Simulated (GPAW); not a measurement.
**Cost against accuracy in the optics of FeNi3 (Awaruite)**

Settings are changed, step by step, from a base run on FeNi3 (Awaruite).

Program: GPAW 26.7.0. Level of theory: DFT, revPBE, plane-wave PAW (GPAW data sets), scalar-relativistic, RPA, optical limit. Results are calculated unless marked as measured.

**1. The structure**

The structure is cubic, space group Pm-3m (No. 221). The conventional cell has a = 3.545 Å, b = 3.545 Å, c = 3.545 Å, α = 90.00°, β = 90.00°, γ = 90.00°. Ni has 8 Ni at 2.51 Å and 4 Fe at 2.51 Å nearest. Fe has 12 Ni at 2.51 Å nearest. Farther neighbours are not listed.

**2. Ground state**

First the ground state: is it a metal or has it a gap?

This step: DFT, revPBE, plane-wave PAW (GPAW data sets), scalar-relativistic, ground state (GPAW 26.7.0).

Contents of gs.py:

```python
from ase import Atoms
from ase.dft.bandgap import bandgap
from gpaw import GPAW, PW, FermiDirac

atoms = Atoms(['Ni', 'Ni', 'Ni', 'Fe'],
              cell=[[3.545000000000, 0.000000000000, 0.000000000000],
                    [0.000000000000, 3.545000000000, 0.000000000000],
                    [0.000000000000, 0.000000000000, 3.545000000000]],
              scaled_positions=[[0.500000000000, 0.500000000000, 0.000000000000],
                                [0.500000000000, 0.000000000000, 0.500000000000],
                                [0.000000000000, 0.500000000000, 0.500000000000],
                                [0.000000000000, 0.000000000000, 0.000000000000]],
              pbc=[True, True, True])
atoms.set_initial_magnetic_moments([1.0, 1.0, 1.0, 3.0])
atoms.calc = GPAW(mode=PW(450), xc='revPBE', kpts={'size': (6, 6, 6), 'gamma': True},
                  occupations=FermiDirac(0.05), maxiter=150, txt='gs.txt')
print('energy (eV)', atoms.get_potential_energy())
print('Fermi level (eV)', atoms.calc.get_fermi_level())
print('valence electrons', atoms.calc.get_number_of_electrons())
print('gap (eV)', bandgap(atoms.calc, output=None)[0])
print('direct gap (eV)', bandgap(atoms.calc, direct=True, output=None)[0])
print('moments', atoms.get_magnetic_moments().round(3).tolist())
atoms.calc.write('gs.gpw')
```

On the command line:

```console
$ OMP_NUM_THREADS=1 python gs.py
```

Numbers of over 12 decimals in the logs are rounded to 6 here.

What it wrote:

```text
__  _  _
 | _ |_)|_||  |
 |__||  | ||/\| - 26.7.0

Versions:
  Python: 3.12.14
  ASE:    3.29.0
  Numpy:  2.5.5
  Scipy:  1.18.1
  Libxc:  7.0.0

Input parameters:
  mode=PW(ecut=450.000000),
  kpts=MonkhorstPack(size=(6, 6, 6), gamma=True),
  maxiter=150,
  occupations=Occupations(name='fermi-dirac', width=0.05, fixmagmom=False),
  xc=XC(name='revPBE')

Diagonalizing LCAO Hamiltonian
Converting LCAO to pw mode
[...]
|         32 |        11.267 |     0.000 |        11.260 |     0.000 |
|        ... |               |           |               |           |
|         41 |        23.689 |     0.000 |        24.048 |     0.000 |

No gap
No difference between direct/indirect transitions

--- standard output ---
energy (eV) -29.617076
Fermi level (eV) 9.191883
valence electrons 56.0
gap (eV) 0.0
direct gap (eV) 0.0
moments [0.716, 0.716, 0.716, 2.912]
[key lines of the parts left out:]
Converged in 12 steps
Free energy:     -29.628312
dipole moment: (-15.927530, -15.927530, -15.927530)  # |e|*Ang
```

It took 38 s on 1 thread of Arm Neoverse V2, shared host; peak memory 0.17 GiB.

Read-outs, printed or worked out from the files:

```
energy       : -29.62 eV
Fermi energy : 9.192 eV
electrons    : 56
site moments : 0.716, 0.716, 0.716, 2.912 μB
```

There are states at the Fermi level within the smearing, so the occupations stay smeared and the carriers get a Drude term.

**3. Bands for the response**

The response needs many more empty bands than the density does.

This step: DFT, revPBE, plane-wave PAW (GPAW data sets), scalar-relativistic, bands at fixed density (GPAW 26.7.0).

Contents of nscf.py:

```python
from ase.dft.bandgap import bandgap
from gpaw import GPAW, FermiDirac

calc = GPAW('gs.gpw').fixed_density(kpts={'size': (10, 10, 10), 'gamma': True}, nbands=58, convergence={'bands': 52},
                                    occupations=FermiDirac(0.05), txt='nscf.txt')
print('gap (eV)', bandgap(calc, output=None)[0])
print('direct gap (eV)', bandgap(calc, direct=True, output=None)[0])
print('top band over the Fermi level (eV)', min(calc.get_eigenvalues(kpt=k)[51] for k in range(len(calc.get_ibz_k_points()))) - calc.get_fermi_level())
calc.write('full.gpw', mode='all')
```

On the command line:

```console
$ OMP_NUM_THREADS=1 python nscf.py
```

What it wrote:

```text
Diagonalizing LCAO Hamiltonian
Converting LCAO to pw mode
convergence criteria:
- Maximum integral of absolute [eigenst]ate change: 4e-08 eV^2 / valence electron
maximum number of iterations: 150

SCF iterations
|iter     |      energy | eigst |  dens |  magmom |
|iter:   1||             | +2.38 |       |  +4.9321|
|iter:   2||             | +1.27 |       |  +4.9321|
|iter:   3||             | +0.05 |       |  +4.9321|
[...]
[... 41 further cycles ...]
[...]
|iter:  59||             | -6.99 |       |  +4.9321|
|iter:  60||             | -7.23 |       |  +4.9321|
|iter:  61||             | -7.43c|       |  +4.9321|
SCF steps: 61
  __  _  _
 | _ |_)|_||  |
 |__||  | ||/\| - 26.7.0

Versions:
  Python: 3.12.14
  ASE:    3.29.0
  Numpy:  2.5.5
  Scipy:  1.18.1
  Libxc:  7.0.0

Input parameters:
  mode=PW(ecut=450.000000),
  convergence={'bands': 52},
  gpts=array([18, 18, 18]),
  kpts=MonkhorstPack(size=(10, 10, 10), gamma=True),
  maxiter=150,
  nbands=58,
  occupations=Occupations(name='fermi-dirac', width=0.05, fixmagmom=False),
  parallel={},
  xc=XC(name='revPBE')

--- standard output ---
gap (eV) 0.0
direct gap (eV) 0.0
top band over the Fermi level (eV) 25.663446
```

It took 6.4 min on 1 thread; peak memory 0.27 GiB.

**4. Dielectric function, RPA**

Local fields let the induced charge screen the field inside the cell, which as a rule lowers ε, most along directions where the density is uneven.

This step: DFT, revPBE, plane-wave PAW (GPAW data sets), scalar-relativistic, RPA, optical limit (GPAW 26.7.0).

Contents of df.py:

```python
from gpaw.response.df import DielectricFunction

df = DielectricFunction('full.gpw', frequencies={'type': 'nonlinear', 'domega0': 0.03, 'omega2': 8},
                        ecut=30,
                        eta=0.15,
                        nbands=52,
                        rate=0.2,
                        txt='df.txt')
for direction in ['x']:
    df.get_dielectric_function(xc='RPA', direction=direction, filename=f'df_{direction}.csv')
```

On the command line:

```console
$ OMP_NUM_THREADS=1 python df.py
```

What it wrote:

```text
Using integrator: PointIntegrator
NonLinearFrequencyDescriptor(from 0.000 to 96.040 eV, 537 points)
Nonperiodic BCs:  [False False False]
Using integrator: PointIntegrator
NonLinearFrequencyDescriptor(from 0.000 to 96.040 eV, 537 points)
Nonperiodic BCs:  [False False False]
Using integrator: PointIntegrator

Calculating chi0 body with:
    Ground state adapter containing:
    Number of spins: 2
    Number of kpoints: 1000
    Number of irreducible kpoints: 56
    Number of completely occupied states: 19
    Number of partially occupied states: 33

[...]
Integral kind: spectral function wings

Calculating drude chi0 with:
    Number of frequency points:537
    Plasma frequency decay rate: 0.2 eV

    Ground state adapter containing:
    Number of spins: 2
    Number of kpoints: 1000
    Number of irreducible kpoints: 56
    Number of completely occupied states: 19
    Number of partially occupied states: 33

Symmetries of q_c:
    Direct symmetries (Uq -> q): 48
    Indirect symmetries (TUq -> q): 0
In total 48 allowed symmetries.

56 groups of equivalent kpoints. 94.400000% reduction.

Integral kind: intraband
Plasma frequency:
[[4.82+0.j 0.  +0.j 0.  +0.j]
 [0.  +0.j 4.82+0.j 0.  +0.j]
 [0.  +0.j 0.  +0.j 4.82+0.j]]
```

Elapsed: 33 s, on 1 thread; peak memory 0.26 GiB.

Sum at mesh points, not converged in k. Im ε, E ∥ x against photon energy; read off at these points:

```csv
photon energy (eV),"Im ε, E ∥ x"
1,44.2
2,21.4
3,12.2
4,6.10
5,5.03
6,5.36
7,3.26
8,2.88
9,2.25
10,2.15
11,1.67
12,1.48
13,1.49
14,1.35
15,1.42
16,1.26
17,1.09
18,0.944
19,0.808
20,0.677
21,0.614
22,0.575
23,0.620
24,0.646
25,0.633
```

**5. Broadening, 0.3 eV**

Only the lines' width or shape changes, not the transitions.

Changes to df.py since step 4:

```diff
@@ -4,3 +4,3 @@
                         ecut=30,
-                        eta=0.15,
+                        eta=0.3,
                         nbands=52,
```

On the command line:

```console
$ OMP_NUM_THREADS=1 python df.py
```

What it wrote:

```text
Using integrator: PointIntegrator
NonLinearFrequencyDescriptor(from 0.000 to 96.040 eV, 537 points)
Nonperiodic BCs:  [False False False]
Using integrator: PointIntegrator
NonLinearFrequencyDescriptor(from 0.000 to 96.040 eV, 537 points)
Nonperiodic BCs:  [False False False]
Using integrator: PointIntegrator

Calculating chi0 body with:
    Ground state adapter containing:
    Number of spins: 2
    Number of kpoints: 1000
    Number of irreducible kpoints: 56
    Number of completely occupied states: 19
    Number of partially occupied states: 33

[...]
Integral kind: spectral function wings

Calculating drude chi0 with:
    Number of frequency points:537
    Plasma frequency decay rate: 0.2 eV

    Ground state adapter containing:
    Number of spins: 2
    Number of kpoints: 1000
    Number of irreducible kpoints: 56
    Number of completely occupied states: 19
    Number of partially occupied states: 33

Symmetries of q_c:
    Direct symmetries (Uq -> q): 48
    Indirect symmetries (TUq -> q): 0
In total 48 allowed symmetries.

56 groups of equivalent kpoints. 94.400000% reduction.

Integral kind: intraband
Plasma frequency:
[[4.82+0.j 0.  +0.j 0.  +0.j]
 [0.  +0.j 4.82+0.j 0.  +0.j]
 [0.  +0.j 0.  +0.j 4.82+0.j]]
```

The job ended after 33 s (1 thread; peak memory 0.26 GiB).

The runs together. Table of Im ε by photon energy; read off at these points:

```csv
photon energy (eV),base run,"broadening, 0.3 eV"
1,44.2,41.1
2,21.4,21.6
3,12.2,11.9
4,6.10,6.45
5,5.03,5.05
6,5.36,5.00
7,3.26,3.31
8,2.88,2.83
9,2.25,2.34
10,2.15,2.09
11,1.67,1.73
12,1.48,1.54
13,1.49,1.50
14,1.35,1.41
15,1.42,1.42
16,1.26,1.25
17,1.09,1.09
18,0.944,0.943
19,0.808,0.816
20,0.677,0.698
21,0.614,0.630
22,0.575,0.600
23,0.620,0.618
24,0.646,0.634
25,0.633,0.609
```

**6. Fewer bands**

Transitions reach only as high as the empty bands summed, and the bands left out also lower the static response.

Changes to df.py since step 5:

```diff
@@ -4,4 +4,4 @@
                         ecut=30,
-                        eta=0.3,
-                        nbands=52,
+                        eta=0.15,
+                        nbands=36,
                         rate=0.2,
```

On the command line:

```console
$ OMP_NUM_THREADS=1 python df.py
```

What it wrote:

```text
Using integrator: PointIntegrator
NonLinearFrequencyDescriptor(from 0.000 to 77.231 eV, 516 points)
Nonperiodic BCs:  [False False False]
Using integrator: PointIntegrator
NonLinearFrequencyDescriptor(from 0.000 to 77.231 eV, 516 points)
Nonperiodic BCs:  [False False False]
Using integrator: PointIntegrator

Calculating chi0 body with:
    Ground state adapter containing:
    Number of spins: 2
    Number of kpoints: 1000
    Number of irreducible kpoints: 56
    Number of completely occupied states: 19
    Number of partially occupied states: 33

[...]
Integral kind: spectral function wings

Calculating drude chi0 with:
    Number of frequency points:516
    Plasma frequency decay rate: 0.2 eV

    Ground state adapter containing:
    Number of spins: 2
    Number of kpoints: 1000
    Number of irreducible kpoints: 56
    Number of completely occupied states: 19
    Number of partially occupied states: 33

Symmetries of q_c:
    Direct symmetries (Uq -> q): 48
    Indirect symmetries (TUq -> q): 0
In total 48 allowed symmetries.

56 groups of equivalent kpoints. 94.400000% reduction.

Integral kind: intraband
Plasma frequency:
[[4.82+0.j 0.  +0.j 0.  +0.j]
 [0.  +0.j 4.82+0.j 0.  +0.j]
 [0.  +0.j 0.  +0.j 4.82+0.j]]
```

It took 22 s on 1 thread; peak memory 0.26 GiB.

The runs together. Table of Im ε by photon energy; read off at these points:

```csv
photon energy (eV),base run,fewer bands
1,44.2,44.2
2,21.4,21.4
3,12.2,12.2
4,6.10,6.11
5,5.03,5.02
6,5.36,5.33
7,3.26,3.21
8,2.88,2.72
9,2.25,2.11
10,2.15,1.98
11,1.67,1.50
12,1.48,1.13
13,1.49,-
14,1.35,-
15,1.42,-
16,1.26,-
17,1.09,-
18,0.944,-
19,0.808,-
20,0.677,-
21,0.614,-
22,0.575,-
23,0.620,-
24,0.646,-
25,0.633,-
```

**7. Results**

What this shows: The carriers' damping of 0.2 eV is typed, not computed; it shapes the response at the lowest energies. The magnetic state comes from one start and need not be the lowest. The curves end at 26 eV, about where the summed bands run out. In this version of GPAW the matrix elements of the optical limit are incomplete, which can lower ε − 1 by up to a tenth where first-row anions or d states rule, and shift it by more in d metals. GPAW's carrier term has the form −ωp²/(ω + i·rate)², which damps like twice the rate and fails at low energy, so the curves leave the lowest energies out. In the base run the sum runs over mesh points 0.18 Å⁻¹ apart with no interpolation, so peaks are partly noise of the mesh, and the Drude plasma energy, a sum over the Fermi surface, isn't converged.

[Machine, clock and banner lines and Python warnings are left out of the logs.]

[Logs are printed without paths, hosts, clocks, repeated set-up lines and the standing remarks that a program may print on its own settings, such as how far it seeks lower states.]

[Hosts, paths, dates, database ids (printed as entryN), source tags and the programs' standing remarks are cut or masked in the printed files.]
